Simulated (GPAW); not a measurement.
# Monolayer T-CdBr2: surface electronic structure, part 4 of 4

How far below the vacuum do the levels of monolayer T-CdBr2 lie, and where along the normal do they sit? Spin–orbit coupling is left out of the bands unless a step names it.

GPAW 26.7.0; DFT, PBEsol, PAW datasets of GPAW, plane waves, scalar-relativistic.

So far, gap on the k-mesh (eV): step 2 (the crystal that the slab is cut from) 2.77.

### 4. Bands by layer (continued)

States with weight above 0.08 nearest the zero at K of the zone, within the window kept, -3.5 to 6.2 eV (levels that the program groups as degenerate share a row):

| E (eV) | weight, total | weight, top | weight, middle |
| --- | --- | --- | --- |
| -3.45 | 1.00 | 0.24 | 0.23 |
| -2.18 | 2.00 | 0.58 | 0.35 |
| -1.82 | 1.00 | 0.37 | 0.03 |
| -0.35 | 2.00 | 0.66 | 0.19 |
| 4.51 | 1.00 | 0.23 | 0.33 |

States with weight above 0.08 nearest the zero at Γ of the zone, within the window kept, -3.5 to 6.2 eV (levels that the program groups as degenerate share a row):

| E (eV) | weight, total | weight, top | weight, middle |
| --- | --- | --- | --- |
| -2.96 | 1.00 | 0.25 | 0.26 |
| -0.65 | 1.00 | 0.29 | 0.12 |
| -0.46 | 2.00 | 0.73 | 0.09 |
| 0.00 | 2.00 | 0.76 | 0.09 |
| 3.30 | 1.00 | 0.24 | 0.22 |
| 5.22 | 1.00 | 0.31 | 0.09 |

States with weight above 0.08 nearest the zero at M of the zone, within the window kept, -3.5 to 6.2 eV (levels that the program groups as degenerate share a row):

| E (eV) | weight, total | weight, top | weight, middle |
| --- | --- | --- | --- |
| -3.52 | 1.00 | 0.25 | 0.22 |
| -2.74 | 1.00 | 0.31 | 0.14 |
| -1.41 | 1.00 | 0.32 | 0.10 |
| -1.32 | 1.00 | 0.31 | 0.15 |
| -0.23 | 1.00 | 0.29 | 0.12 |
| -0.09 | 1.00 | 0.40 | 0.03 |
| 3.83 | 1.00 | 0.23 | 0.31 |
| 6.11 | 1.00 | 0.27 | 0.19 |

The largest force component on a free atom is 0.001 eV/Å, so the atoms are at rest for these settings too.

### 5. Other settings

This step: DFT, PBEsol, PAW datasets of GPAW, plane waves, scalar-relativistic; changed: kpts = [4, 4, 1] (GPAW 26.7.0).

Other settings are tried.

File run.py:

```python
import json
import numpy as np
from ase import Atoms
from ase.parallel import paropen
from gpaw import GPAW, PW, FermiDirac, Mixer, MixerDif, setup_paths

setup_paths.insert(0, '.')
atoms = Atoms(['Br', 'Cd', 'Br'],
              cell=[[4.018499, 0.0, 0.0], [-2.00925, 3.480122, 0.0], [0.0, 0.0, 18.127661]],
              scaled_positions=[[-0.0, 0.0, 0.584312], [0.333333, 0.666667, 0.499999], [0.666667, 0.333333, 0.415686]],
              pbc=(True, True, True))
params = dict(mode=PW(420),
              xc='PBEsol',
              kpts={'size': (4, 4, 1), 'gamma': True},
              occupations=FermiDirac(0.02),
              nbands=-8,
              maxiter=200,
              txt='gs.txt',
              mixer=Mixer(0.05, 8, 80))
atoms.calc = calc = GPAW(**params)
atoms.get_potential_energy()
ef = calc.get_fermi_level()
nk, ns = len(calc.get_ibz_k_points()), calc.get_number_of_spins()
out = dict(free=atoms.get_potential_energy(force_consistent=True), ef=ef, nel=calc.get_number_of_electrons(), cell=atoms.cell[:], frac=atoms.get_scaled_positions(wrap=False),
           eig=[[calc.get_eigenvalues(k, s) for k in range(nk)] for s in range(ns)], forces=atoms.get_forces(apply_constraint=False))
out['v'] = calc.get_electrostatic_potential().mean(axis=(0, 1))
dos = calc.dos(shift_fermi_level=False)
e = ef + np.arange(-30, 12, 0.05)
out['e'], out['dos'] = e - ef, dos.raw_dos(e, width=0.12)
with paropen('out.json', 'w') as f:
    json.dump(out, f, default=lambda a: a.tolist())
```

Launch:

```bash
> gpaw-setup -f PBEsol Br > setup.log
> gpaw-setup -f PBEsol Cd > setup.log
> OMP_NUM_THREADS=1 mpirun -n 4 gpaw python run.py > run.log
```

Numbers of over 12 decimals in the logs are rounded to 6 here.

What it wrote:

```text
__  _  _
 | _ |_)|_||  |
 |__||  | ||/\| - 26.7.0

units:  Angstrom and eV
cores:  4
OpenMP: True

Versions:

Paths:

Git-hashes:

OMP_NUM_THREADS: 1

Environment variables:
  GPAW_CPUPY:          False
  GPAW_DEBUG:          False
  GPAW_MPI_BACKEND:    cgpaw
  GPAW_MPI_OPTIONS:    None
  GPAW_NO_C_EXTENSION: False
  GPAW_NO_GPU_MPI:     False
  GPAW_TRACE:          False
  GPAW_USE_GPUS:       False

Input parameters:
  mode=PW(ecut=420.0),
  kpts=MonkhorstPack(size=(4, 4, 1), gamma=True),
  maxiter=200,
  mixer=Pulay(name='pulay', nmaxold=8, beta=0.05, weight=80, sigma=0.015, g_ss=None),
  nbands=-8,
  occupations=Occupations(name='fermi-dirac', width=0.02, fixmagmom=False),
  xc=XC(name='PBEsol')

Diagonalizing LCAO Hamiltonian
Converting LCAO to pw mode

       Br
         Cd

             Br

Atoms  # Å, Bohr magnetons
|   | symbol |         x |        y |         z |    initial magnetic moments |
|---|--------|-----------|----------|-----------|-----------------------------|
| 0 |     Br |  0.000000 | 0.000000 | 10.592210 | ( 0.0000,  0.0000,  0.0000) |
| 1 |     Cd | -0.000002 | 2.320082 |  9.063812 | ( 0.0000,  0.0000,  0.0000) |
| 2 |     Br |  2.009251 | 1.160040 |  7.535415 | ( 0.0000,  0.0000,  0.0000) |

Unit cell  # Å
| periodic |         x |        y |         z |   lengths |     angles |
|----------|-----------|----------|-----------|-----------|------------|
|      yes |  4.018499 | 0.000000 |  0.000000 |  4.018499 |  90.000000 |
|      yes | -2.009250 | 3.480122 |  0.000000 |  4.018499 |  90.000000 |
|      yes |  0.000000 | 0.000000 | 18.127661 | 18.127661 | 120.000008 |

Number of symmetries: 1
Symmetry operations  # r_c * U_cc + t_c -> r_c
|   | kind |            matrix            |
|---|------|------------------------------|
| 0 |  E   |  1, 0, 0,  0, 1, 0,  0, 0, 1 |

BZ-sampling:
  Number of BZ points: 16
  Number of IBZ points: 10

  Monkhorst-Pack size: [4, 4, 1]
  Monkhorst-Pack shift: [0.125, 0.125, 0.0]

K-points  # in reciprocal-cell coordinates
|   |                                coordinates |     weight |
|---|--------------------------------------------|------------|
| 0 | (  0.00000000,   0.00000000,   0.00000000) | 0.06250000 |
| 1 | (  0.00000000,   0.25000000,   0.00000000) | 0.12500000 |
| 2 | (  0.00000000,   0.50000000,   0.00000000) | 0.06250000 |
| 3 | (  0.25000000,  -0.25000000,   0.00000000) | 0.12500000 |
| 4 | (  0.25000000,   0.00000000,   0.00000000) | 0.12500000 |
| 5 | (  0.25000000,   0.25000000,   0.00000000) | 0.12500000 |
| 6 | (  0.25000000,   0.50000000,   0.00000000) | 0.12500000 |
| 7 | (  0.50000000,   0.00000000,   0.00000000) | 0.06250000 |
| 8 | (  0.50000000,   0.25000000,   0.00000000) | 0.12500000 |
| 9 | (  0.50000000,   0.50000000,   0.00000000) | 0.06250000 |

Plane wave coefficients: 4974
Cutoff: 420.0 eV

Spin-components: 1 (collinear spins)
Bands:           21
Projectors:      16
Spin-degeneracy: 2
Datatype:        complex128

  Storage: CPU
  Wave functions: 16_615_200 bytes (4_153_800 per core)
  Projectors: 18_197_600 bytes (4_549_400 per core)

Parallelization:
  kpt:    2
  domain: 2
  band:   1

Density:
  Valence electrons: 26.0
  Components: 1
  Grid points: [20 20 90]
  Charge: 0.0  # |e|

Potential:
  Grid points: [20 20 90]

species:
  Br:
    name:    Bromine
    Z:       35.0
    valence: 7
    core:    28
    charge:  0.0  # [|e|]
    compensation charges:
      type: gauss
      rc: 0.35  # [Å]
      lmax: 2
    cutoffs:
      filter: 1.98  # [Å]
      core: 2.38  # [Å]
    projectors
    | kind |    occ | energy [eV] | rcut [Å] |
    |------|--------|-------------|----------|
    |   4s |  2.000 |     -20.120 |    1.111 |
    |   4p |  5.000 |      -7.856 |    1.111 |
    |    s |        |       7.091 |    1.111 |
    |    p |        |      19.355 |    1.111 |
    |    d |        |       0.000 |    1.111 |

    Using partial waves for Br as LCAO basis

  Cd:
    name:    Cadmium
    Z:       48.0
    valence: 12
    core:    36
    charge:  0.0  # [|e|]
    compensation charges:
      type: gauss
      rc: 0.38  # [Å]
      lmax: 2
    cutoffs:
      filter: 2.12  # [Å]
      core: 2.62  # [Å]
    projectors
    | kind |    occ | energy [eV] | rcut [Å] |
    |------|--------|-------------|----------|
    |   5s |  2.000 |      -5.696 |    1.191 |
    |   5p |  0.000 |      -1.145 |    1.228 |
    |   4d | 10.000 |     -11.735 |    1.164 |
    |    s |        |      21.516 |    1.191 |
    |    p |        |      26.066 |    1.228 |
    |    d |        |      15.476 |    1.164 |

    Using partial waves for Cd as LCAO basis

Reference energy: -293813.023477  # eV

eigensolver:
  PPCG
  Converge bands: occupied
  niter=2

density mixing:
  Pulay-Mixer
  Linear mixing parameters: 0.05
  Old densities: 8
  Fourier metric: weight=80, sigma=0.015

occupation numbers:
  Fermi-Dirac:
    width: 0.0200  # eV

poisson solver:
  ecut: 3360.0  # eV

xc functional:
  name: PBEsol with 2 nearest neighbor stencil

Initialization done in: 0.695 s

convergence criteria:
- Maximum [total energy] change in last 3 cyles: 0.0005 eV / valence electron
- Maximum integral of absolute [dens]ity change: 0.0001 electrons / valence electron
- Maximum integral of absolute [eigenst]ate change: 4e-08 eV^2 / valence electron
maximum number of iterations: 200

SCF iterations
|iter     |     time |      energy | eigst |  dens |
|---------|----------|-------------|-------|-------|
|iter:   1|       0s |   -7.944529 | -0.86 |       |
|iter:   2|       0s |   -7.845723 | -2.57 | -1.28 |
|iter:   3|       1s |   -7.533181 | -1.62 | -1.32 |
|iter:   4|       1s |   -7.517348 | -3.55 | -1.58 |
|iter:   5|       1s |   -7.504281 | -3.19 | -1.69 |
|iter:   6|       2s |   -7.509089 | -2.92 | -2.16 |
|iter:   7|       2s |   -7.502454c| -3.70 | -2.26 |
|iter:   8|       3s |   -7.501939c| -4.64 | -2.74 |
|iter:   9|       3s |   -7.501915c| -5.70 | -3.12 |
|iter:  10|       4s |   -7.501895c| -6.14 | -3.36 |
|iter:  11|       4s |   -7.501895c| -7.48c| -4.06c|

Converged in 11 steps
SCF loop duration: 4.580 s (0.416 s/step)
Energy contributions relative to reference atoms: (reference = -293813.023477)

Energy contributions:
  Kinetic:          22.370167
  Coulomb:         -20.428754
  Zero:              0.048824
  External:          0.000000
  Xc:               -9.492131
  Entropy:          -0.000000
  Spinorbit:         0.000000
  ----------------------------
  Free energy:      -7.501895
  Extrapolated:     -7.501895

dipole moment: (-8.521572, -13.528519, -0.000075)  # |e|*Ang

Fermi level: -2.295
Eigenvalues  # (at kpt = [0.000, 0.000, 0.000])
| band index |      eig [eV] | occ [0-2] |
|------------|---------------|-----------|
|          0 |       -17.920 |     2.000 |
|        ... |               |           |
|          5 |       -10.752 |     2.000 |
|          6 |       -10.752 |     2.000 |
|          7 |        -7.242 |     2.000 |
|          8 |        -4.928 |     2.000 |
|          9 |        -4.731 |     2.000 |
|         10 |        -4.731 |     2.000 |
|         11 |        -4.276 |     2.000 |
|         12 |        -4.276 |     2.000 |
|         13 |        -0.982 |     0.000 |
|         14 |         0.939 |     0.000 |
|         15 |         2.665 |     0.000 |
|         16 |         2.771 |     0.000 |
|         17 |         3.721 |     0.000 |
|         18 |         3.721 |     0.000 |
|         19 |         3.731 |     0.000 |
|         20 |         4.830 |     0.000 |

Gap: 3.294 eV
Transition (v -> c):
  (s=0, k=0, n=12, [0.00, 0.00, 0.00]) -> (s=0, k=0, n=13, [0.00, 0.00, 0.00])
No difference between direct/indirect transitions

Forces  # eV/Ang
|        x |       y |        z |
|----------|---------|----------|
|  0.00000 | 0.00000 |  0.00029 |  # Br   0
|  0.00001 | 0.00001 |  0.00004 |  # Cd   1
| -0.00001 | 0.00000 | -0.00018 |  # Br   2

Force computation time: 0.044  # s
```

Run time: 6.9 s. Hardware: 4 MPI ranks of Arm Neoverse V2, shared host; 27 s of CPU time.

The run finished with changed settings (kpts = [4, 4, 1]); it serves as a test.

The two runs compared:

| quantity | this run | sound run | difference |
| --- | --- | --- | --- |
| free energy (eV) | -7.5019 | -7.5135 | 0.0116 |
| Fermi energy (eV) | -2.2952 | -2.2952 | 1.4e-13 |
| gap on the k-mesh (eV) | 3.2942 | 3.2971 | -0.00289 |
| ionisation potential, upper face (eV) | 7.2478 | 7.2551 | -0.00730 |
| upper vacuum level less the lowest empty level (Kohn–Sham affinity) (eV) | 3.9536 | 3.958 | -0.00440 |
| ionisation potential, lower face (eV) | 7.2478 | 7.2551 | -0.00730 |

### 6. Outcome

```yaml
ionisation_potential: 7.26 eV
electron_affinity_kohn_sham: 3.96 eV
```

The valence top of monolayer T-CdBr2 lies 7.26 eV below the vacuum and the lowest empty level 3.96 eV. The gap on the path is nearly direct (the least direct gap, at Γ, is within 0.03 eV). The scalar-relativistic gap is 0.52 eV wider than in the crystal as given, the usual direction, since the bands that disperse along the stacking narrow in few sheets; relaxation of the sheet may add to it. The structure comes from a computed Materials Project entry, not from a measurement. The in-plane lattice is the parent's, not this functional's own, and band edges are sensitive to such strain. Spin–orbit coupling is left out, which matters for the heavy atoms here. The affinity uses the Kohn–Sham gap, which is too small, so the true affinity is lower and the true ionisation potential usually higher.

[Logs are printed without paths, hosts, clocks, repeated set-up lines and the standing remarks that a program may print on its own settings, such as how far it seeks lower states.]

[Hosts, paths, dates, database ids (printed as entryN), source tags and the programs' standing remarks are cut or masked in the printed files.]

[Maps of the electrostatic potential energy from the unnamed code leave out the sawtooth potential of an applied field or a dipole correction, so their vacuum need not be flat; work functions include it.]
